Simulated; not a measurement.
**Magnetic state of GaNi3 from several starts**

Aim: find out whether GaNi3 carries moments, and which collinear order costs least.

Program: an electronic-structure code. Level of theory: PBEsol; plane-wave spin-polarised DFT, collinear, default PAW files, self-consistent single point. Results are calculated unless marked as measured.

**1. Starting point**

The structure is cubic, space group Pm-3m (No. 221). The conventional cell has a = 3.537 Å, b = 3.537 Å, c = 3.537 Å, α = 90.00°, β = 90.00°, γ = 90.00°. Ga has 12 Ni at 2.50 Å nearest. Nearest to Ni lie 4 Ga at 2.50 Å and 8 Ni at 2.50 Å. Farther neighbours are not listed.

**2. Order 1, typed as ferro +++**

The density is converged from the given moments; the state reached depends on that start.

All moments start parallel, the simplest order.

input.yaml

```yaml
crystal:
  lattice:
    - [3.5365384233, 0.0, 0.0]
    - [0.0, 3.5365384233, 0.0]
    - [0.0, 0.0, 3.5365384233]
  atoms:
    - { symbol: Ga, position: [0.0, 0.0, 0.0] }
    - { symbol: Ni, position: [0.5, 0.0, 0.5], spin: 1.0 }
    - { symbol: Ni, position: [0.0, 0.5, 0.5], spin: 1.0 }
    - { symbol: Ni, position: [0.5, 0.5, 0.0], spin: 1.0 }
magnetization:
  spin_polarized: true
kpoints:
  mp_grid: { grid: [10, 10, 10] }
hamiltonian:
  xc: pbesol
scf:
  occupations: { method: fermi_dirac, width: 0.1 }
  lower_state_search: "off"
checkpoint:
  write: ground.run
  compress: false
  write_wavefunctions: false
  write_every: 100000
```

Command:

```sh
$ dft run input.yaml --threads 2 --pin off --max-ram 5120MiB --backend cpu --events-out ev --progress --plain --runs-dir out
```

Numbers of over 12 decimals in the logs are rounded to 6 here.

Log:

```text
Engine: dft, aarch64-unknown-linux-gnu
Pseudopotentials: kind: paw
Pseudopotential: Ga, paw, valence charge 13, recommended cutoff 420 eV (normal), Ga.paw
Pseudopotential: Ni, paw, valence charge 18, recommended cutoff 420 eV (normal), Ni.paw
Functional definition: PBEsol
  exchange = pbesol_x
  correlation = pbesol_c
Crystal: 4 atoms, lattice volume = 44.232 Å³
Basis set: ecut = 420 eV, 847 PW (Γ)
Bands: 42, of which v1, the nominal top of the filled ones, is band 34 counted from 1 (33 counted from 0)
Symmetry: 48 space group operations
Space group: Pm-3m (ITA 221), of the structure as read, at distance tolerance 3.5e-5 Å
Magnetic group: BNS 221.92 (UNI 1594), of the structure as read, at distance tolerance 3.5e-5 Å
k-points: 56 of 1000
Non-local potential: Ga, projectors of the file, l = 0: 2, l = 1: 2, l = 2: 3, l = 3: 1
Non-local potential: Ni, projectors of the file, l = 0: 3, l = 1: 2, l = 2: 3, l = 3: 1
PAW form: soft (Blöchl's): semilocal exchange-correlation on the pseudo side does not see the compensation charge
PAW frozen core: Ga, regenerated for the run's functional, and the local potential with it (the file was generated under x = pbe(κ = 0.804, μ = 0.219515), c = pbe(β = 0.066725))
PAW frozen core: Ni, regenerated for the run's functional, and the local potential with it (the file was generated under x = pbe(κ = 0.804, μ = 0.219515), c = pbe(β = 0.066725))
PAW one-centre angular grid: Ga, 590 points (default); XC on 64 Gauss nodes
PAW one-centre angular grid: Ni, 590 points (default); XC on 64 Gauss nodes
Initial density: superposition of atomic densities (chi_scale 0.1, normalization cell)
Starting moments: Σ|m| = 3 μB on 3 of 4 sites
Initial wavefunctions: pseudopotential atomic-orbital guess
Functional: x = pbesol(κ = 0.804, μ = 0.123457), c = pbesol(β = 0.046)
SCF iter   1: F=—  HF=-21159.815126 eV  |F-HF|=—  |Δ(HF+E_count)|=         —  Δρ=1.01e-1 (↑3.88e-2 ↓1.01e-1)  dr2=2.91e0  dr2_m=1.75e0  M=1.013 μB ∫|m|=1.238 μB  β_m=0.30  ethr=3.10e-3  ⟨swp⟩=5.5  Hψ=15393  notcnv=0  defer=64
preconditioner: auto → Kerker (q_TF=auto, 2.924 Å⁻¹)  [metal: Δε(μ)=0.006 eV  Ē_g=11.802 eV  σ=0.100 eV  W_gap=0.02  n_scr=18 (ndim 8)  ℏωp=36.6 eV  f_vac=0.000  D(μ)=3.29/eV (n_scr^D=32)]
spin=Collinear: Kerker preconditioning applied to the charge; magnetization (m = ρ↑ − ρ↓) channel mixes plain (no charge-response kernel on spin).
SCF iter   2: F=—  HF=-21159.612422 eV  |F-HF|=—  |Δ(HF+E_count)|=   2.03e-1  Δρ=5.34e-2 (↑4.48e-2 ↓5.34e-2)  dr2=7.61e-1  dr2_m=8.74e-1  M=1.013 μB ∫|m|=1.238 μB  β_m=0.30  ethr=3.10e-3  ⟨swp⟩=2.4  Hψ=7230  notcnv=0  defer=210
SCF iter   3: F=—  HF=-21159.525327 eV  |F-HF|=—  |Δ(HF+E_count)|=   8.71e-2  Δρ=4.33e-2 (↑3.18e-2 ↓4.33e-2)  dr2=4.57e-1  dr2_m=5.22e-1  M=0.950 μB ∫|m|=1.167 μB  β_m=0.30  ethr=1.14e-3  ⟨swp⟩=2.0  Hψ=5116  notcnv=0  defer=210
SCF iter   4: F=—  HF=-21159.383011 eV  |F-HF|=—  |Δ(HF+E_count)|=   1.42e-1  Δρ=3.16e-2 (↑3.16e-2 ↓2.02e-2)  dr2=3.32e-2  dr2_m=2.67e-1  M=0.947 μB ∫|m|=1.157 μB  β_m=0.30  ethr=6.83e-4  ⟨swp⟩=2.9  Hψ=7928  notcnv=0  defer=210
SCF iter   5: F=—  HF=-21159.411211 eV  |F-HF|=—  |Δ(HF+E_count)|=   2.82e-2  Δρ=2.46e-2 (↑2.46e-2 ↓1.66e-2)  dr2=1.84e-2  dr2_m=1.70e-1  M=0.900 μB ∫|m|=1.103 μB  β_m=0.30  ethr=4.96e-5  ⟨swp⟩=2.1  Hψ=8182  notcnv=0  defer=199
SCF iter   6: F=—  HF=-21159.431685 eV  |F-HF|=—  |Δ(HF+E_count)|=   2.05e-2  Δρ=1.84e-2 (↑1.84e-2 ↓1.46e-2)  dr2=6.75e-3  dr2_m=1.10e-1  M=0.859 μB ∫|m|=1.058 μB  β_m=0.30  ethr=2.74e-5  ⟨swp⟩=2.0  Hψ=7574  notcnv=0  defer=199
SCF iter   7: F=—  HF=-21159.436970 eV  |F-HF|=—  |Δ(HF+E_count)|=   5.28e-3  Δρ=1.40e-2 (↑1.40e-2 ↓1.36e-2)  dr2=5.62e-4  dr2_m=7.67e-2  M=0.817 μB ∫|m|=1.009 μB  β_m=0.30  ethr=1.01e-5  ⟨swp⟩=1.8  Hψ=5698  notcnv=0  defer=199
SCF iter   8: F=—  HF=-21159.441751 eV  |F-HF|=—  |Δ(HF+E_count)|=   4.78e-3  Δρ=1.17e-2 (↑1.14e-2 ↓1.17e-2)  dr2=8.94e-5  dr2_m=5.42e-2  M=0.782 μB ∫|m|=0.967 μB  β_m=0.30  ethr=8.39e-7  ⟨swp⟩=2.0  Hψ=7124  notcnv=0  defer=197
SCF iter   9: F=—  HF=-21159.445269 eV  |F-HF|=—  |Δ(HF+E_count)|=   3.52e-3  Δρ=1.04e-2 (↑9.23e-3 ↓1.04e-2)  dr2=4.44e-4  dr2_m=3.92e-2  M=0.751 μB ∫|m|=0.928 μB  β_m=0.30  ethr=1.33e-7  ⟨swp⟩=2.0  Hψ=7837  notcnv=0  defer=197
Mixer restart at iter 9: flushing history
spin-set hold released at iteration 9 (site moments contracting): the magnetisation degrees of freedom join the quasi-Newton model from the next iteration; the mixer history was flushed
[...]
SCF iter  19: F=—  HF=-21159.457256 eV  |F-HF|=—  |Δ(HF+E_count)|=   1.57e-5  Δρ=6.35e-5 (↑6.19e-5 ↓6.35e-5)  dr2=3.02e-8  dr2_m=1.59e-6  M=0.124 μB ∫|m|=0.147 μB  β_m=0.76  ethr=1.49e-10  ⟨swp⟩=1.9  Hψ=17370  notcnv=0
SCF iter  20: F=—  HF=-21159.457266 eV  |F-HF|=—  |Δ(HF+E_count)|=   9.79e-6  Δρ=4.67e-5 (↑2.73e-5 ↓4.67e-5)  dr2=9.11e-8  dr2_m=5.48e-7  M=0.087 μB ∫|m|=0.103 μB  β_m=0.98  ethr=4.51e-11  ⟨swp⟩=4.2  Hψ=16656  notcnv=0
SCF iter  21: F=—  HF=-21159.457271 eV  |F-HF|=—  |Δ(HF+E_count)|=   5.30e-6  Δρ=2.39e-5 (↑1.24e-5 ↓2.39e-5)  dr2=3.74e-8  dr2_m=1.31e-7  M=0.050 μB ∫|m|=0.059 μB  β_m=0.99  ethr=4.51e-11  ⟨swp⟩=4.1  Hψ=16657  notcnv=0
iter 22 did not close the SCF: its close was put off for a magnetic moment that had not settled (scf_convergence_deferred on its scf_iter line)
SCF iter  22: F=-21159.457273 eV  HF=-21159.457273 eV  |F-HF|=4.78e-8  |Δ(HF+E_count)|=   2.11e-6  Δρ=1.19e-5 (↑1.19e-5 ↓2.58e-6)  dr2=5.29e-8  dr2_m=9.54e-9  M=0.015 μB ∫|m|=0.017 μB  β_m=0.99  ethr=4.51e-11  ⟨swp⟩=4.1  Hψ=16633  notcnv=0
iter 23 did not close the SCF: its close was put off for a magnetic moment that had not settled (scf_convergence_deferred on its scf_iter line)
SCF iter  23: F=-21159.457273 eV  HF=-21159.457273 eV  |F-HF|=2.70e-9  |Δ(HF+E_count)|=   5.68e-8  Δρ=5.30e-6 (↑2.28e-6 ↓5.30e-6)  dr2=3.14e-9  dr2_m=5.48e-9  M=0.012 μB ∫|m|=0.014 μB  β_m=0.97  ethr=4.51e-11  ⟨swp⟩=1.3  Hψ=14029  notcnv=0
iter 24 did not close the SCF: its close was put off for a magnetic moment that had not settled (scf_convergence_deferred on its scf_iter line)
SCF iter  24: F=-21159.457274 eV  HF=-21159.457274 eV  |F-HF|=1.63e-9  |Δ(HF+E_count)|=   1.12e-7  Δρ=2.30e-6 (↑2.30e-6 ↓4.23e-7)  dr2=1.80e-9  dr2_m=4.54e-10  M=0.003 μB ∫|m|=0.004 μB  β_m=0.99  ethr=4.68e-12  ⟨swp⟩=1.2  Hψ=17631  notcnv=0
SCF iter  25: F=-21159.457274 eV  HF=-21159.457274 eV  |F-HF|=4.73e-11  |Δ(HF+E_count)|=   9.95e-9  Δρ=3.21e-7 (↑1.21e-7 ↓3.21e-7)  dr2=5.16e-11  dr2_m=6.80e-12  M=0.000 μB ∫|m|=0.001 μB  ethr=2.69e-12  ⟨swp⟩=1.8  Hψ=17092  notcnv=0
SCF 1 converged in 25 iterations: F = -21159.457274 eV  dr2 = 5.16e-11
  greatest PAW one-centre occupation: 1.001 electrons in one spin orbital (limit 2), on the Ni atom at site 3 (counted from 0), in its partial waves of l = 1
SCF converged after 25 iterations
Magnetization: 0.0004 μB (33.5002 up, 33.4998 down)
Absolute magnetization: 0.0005 μB (∫|ρ↑−ρ↓|, with the PAW one-centre terms)
Spin contamination: 0.0000 ħ² per cell (⟨S²⟩ above its minimum at these occupations)
Per-site moments (μB) at R_I (Å): [(-7.540330532346584e-6, 1.031543), (0.000162267, 1.031543), (0.000162267, 1.031543), (0.000162267, 1.031543)]
Free energy (F): -21159.457274 eV
Harris-Foulkes:  -21159.457274 eV  (|F-HF|=4.73e-11)
Internal energy: -21159.306168 eV  (E = F + TS)
E sigma→0 (E₀):  -21159.381721 eV
Entropy (-TS):   -0.151106 eV (-37.776 meV/atom)
Fermi energy:    17.574875 eV
--- Per-component energies (eV) ---
  E_band       = -800.402778
  E_kinetic    = 971.438548
  E_local      = -11962.466247  (includes V_loc(G=0)·N_el)
  E_nonlocal   = 2339.410322
  E_hartree    = 5114.959492
  E_xc         = -324.668333
  E_vxc        = -389.716307  (∫ρ·V_xc dr)
  E_paw        = -6738.239389  (= ΣΔE_a)
  E_vpaw       = -1988.988601  (= ΣTr[D̂ρ^β])
  E_aug_tail   = 0.001236  (compensation charges beyond the density's cutoff)
  E_ewald      = -10561.196642
  E_core_change = 1.454844  (= ΣΔE_core)
  E_smearing   = -0.151106  (= −TS)
  E_closure    = 0.000000  (closes the sum)
  Σ components = -21159.457274   (vs F -21159.457274, Δ=0.00e0)
```

It took 15 s on 2 threads of Arm Neoverse V1, shared host; peak memory 0.42 GiB.

Reading the cycles: dr2 is the Hartree energy of the density residual (eV), the measure of convergence; HF is the Harris–Foulkes estimate of the energy, which meets the free energy F at convergence.

Site moment by atom:

| atom | site moment (μB) |
| --- | --- |
| Ga1 | 0.0000 |
| Ni2 | 0.0002 |
| Ni3 | 0.0002 |
| Ni4 | 0.0002 |

The run ends non-magnetic by the rule used here (no moment over 0.15 μB; the largest is 0.000).

**3. Run 2 (antiferro q=(1/2,1/2,1/2) +−+−+−)**

Wavevectors q are in fractions of the reciprocal vectors of the first cell as typed.

Now an order with opposed moments, at the same cutoff and smearing.

The cell is doubled to 8 atoms to hold this order.

input.yaml, the sections that differ from step 2:

```yaml
crystal:
  lattice:
    - [7.0730768466, 0.0, 0.0]
    - [3.5365384233, 3.5365384233, 0.0]
    - [3.5365384233, 0.0, 3.5365384233]
  atoms:
    - { symbol: Ga, position: [0.0, 0.0, 0.0] }
    - { symbol: Ga, position: [0.5, 0.0, 0.0] }
    - { symbol: Ni, position: [0.0, 0.0, 0.5], spin: 1.0 }
    - { symbol: Ni, position: [0.5, 0.0, 0.5], spin: -1.0 }
    - { symbol: Ni, position: [0.5, 0.5, 0.5], spin: 1.0 }
    - { symbol: Ni, position: [0.0, 0.5, 0.5], spin: -1.0 }
    - { symbol: Ni, position: [0.0, 0.5, 0.0], spin: 1.0 }
    - { symbol: Ni, position: [0.5, 0.5, 0.0], spin: -1.0 }
kpoints:
  mp_grid: { grid: [5, 10, 10] }
# magnetization, hamiltonian, scf, checkpoint: as in step 2
```

Log:

```text
[...]
Crystal: 8 atoms, lattice volume = 88.464 Å³
Basis set: ecut = 420 eV, 1759 PW (Γ)
Bands: 84, of which v1, the nominal top of the filled ones, is band 67 counted from 1 (66 counted from 0)
Symmetry: 12 space group operations
[...]
k-points: 58 of 500
[...]
Starting moments: Σ|m| = 6 μB on 6 of 8 sites
Starting magnetic order: antiferromagnet; a translation exchanges its spin sublattices: spin-degenerate at every k-point
[...]
SCF iter   1: F=—  HF=-42319.560070 eV  |F-HF|=—  |Δ(HF+E_count)|=         —  Δρ=7.74e-2 (↑7.74e-2 ↓7.74e-2)  dr2=6.15e0  dr2_m=3.53e0  M=0.000 μB ∫|m|=2.368 μB  β_m=0.30  ethr=3.10e-3  ⟨swp⟩=4.9  Hψ=14990  notcnv=0  defer=250
[...]
SCF iter  20: F=-42318.914551 eV  HF=-42318.914551 eV  |F-HF|=9.24e-10  |Δ(HF+E_count)|=   1.44e-9  Δρ=8.57e-7 (↑8.57e-7 ↓8.57e-7)  dr2=9.63e-10  dr2_m=9.21e-11  M=0.000 μB ∫|m|=0.000 μB  ethr=8.07e-12  ⟨swp⟩=1.7  Hψ=9869  notcnv=0
WARN: the starting moments were not kept: the SCF closed with an absolute magnetisation of 1.3e-5 μB, where they sum to 6 μB in size (6 sites). That is at most 0.1 of that sum. Measured as dr2_m measures the in/out step, that magnetisation stands 4.7e-11 eV from none, at or under the dr2_threshold of 1.0e-7 eV: it is no larger than a step whose dr2_m would equal this threshold. The system may hold no moment; this SCF [...]
SCF 1 converged in 20 iterations: F = -42318.914551 eV  dr2 = 9.63e-10
[...]
SCF converged after 20 iterations
Magnetization: 0.0000 μB (67.0000 up, 67.0000 down)
Absolute magnetization: 0.0000 μB (∫|ρ↑−ρ↓|, with the PAW one-centre terms)
[...]
Per-site moments (μB) at R_I (Å): [(1.1393897502704964e-7, 1.031543), (-1.1393897502704964e-7, 1.031543), (5.315571931399768e-7, 1.031543), (-5.315571931399768e-7, 1.031543), (5.315571929657195e-7, 1.031543), (-5.315571929657195e-7, 1.031543), (5.315571931620626e-7, 1.031543), (-5.315571931620626e-7, 1.031543)]
Free energy (F): -42318.914551 eV
[...]
Internal energy: -42318.612340 eV  (E = F + TS)
E sigma→0 (E₀):  -42318.763446 eV
Entropy (-TS):   -0.302211 eV (-37.776 meV/atom)
Fermi energy:    17.574885 eV
[...]
```

Wall time 30 s (2 threads); peak memory 0.77 GiB.

The site moment vanishes on all atoms.

The run ends non-magnetic by the rule used here (no moment over 0.15 μB; the largest is 0.000).

**4. What came out**

```
lowest state found        : non-magnetic
starts that kept a moment : 0 of 2
```

None of the 2 starts keeps a moment, so these runs find no magnetism at this level; orders in larger cells may still exist. The runs' energies spread over under 0.001 meV an atom.

**Limits.** Only free energies at a smearing of 0.1 eV are compared; with states at the Fermi level the differences shift at zero width. Only 1 distinct end states were reached, which is no proof of the ground state: further patterns and wavevectors are not in the ranking. The cell is a computed entry of a database, at its computed volume; whether it is the phase that this substance takes at low temperature was not checked, so the results belong to this structure alone. The program's own search for lower states was off in the run that this rests on.

[Logs and program files are shortened in this print: banners, set-up blocks, solver, clock and traceback lines can be left out without a mark of their own.]

[Logs are printed without paths, hosts, clocks, repeated set-up lines and the standing remarks that a program may print on its own settings, such as how far it seeks lower states.]

[Hosts, paths, dates, database ids (printed as entryN), source tags and the programs' standing remarks are cut or masked in the printed files.]

[Where a cell is said to come from a database of computed structures, the database is the Materials Project.]
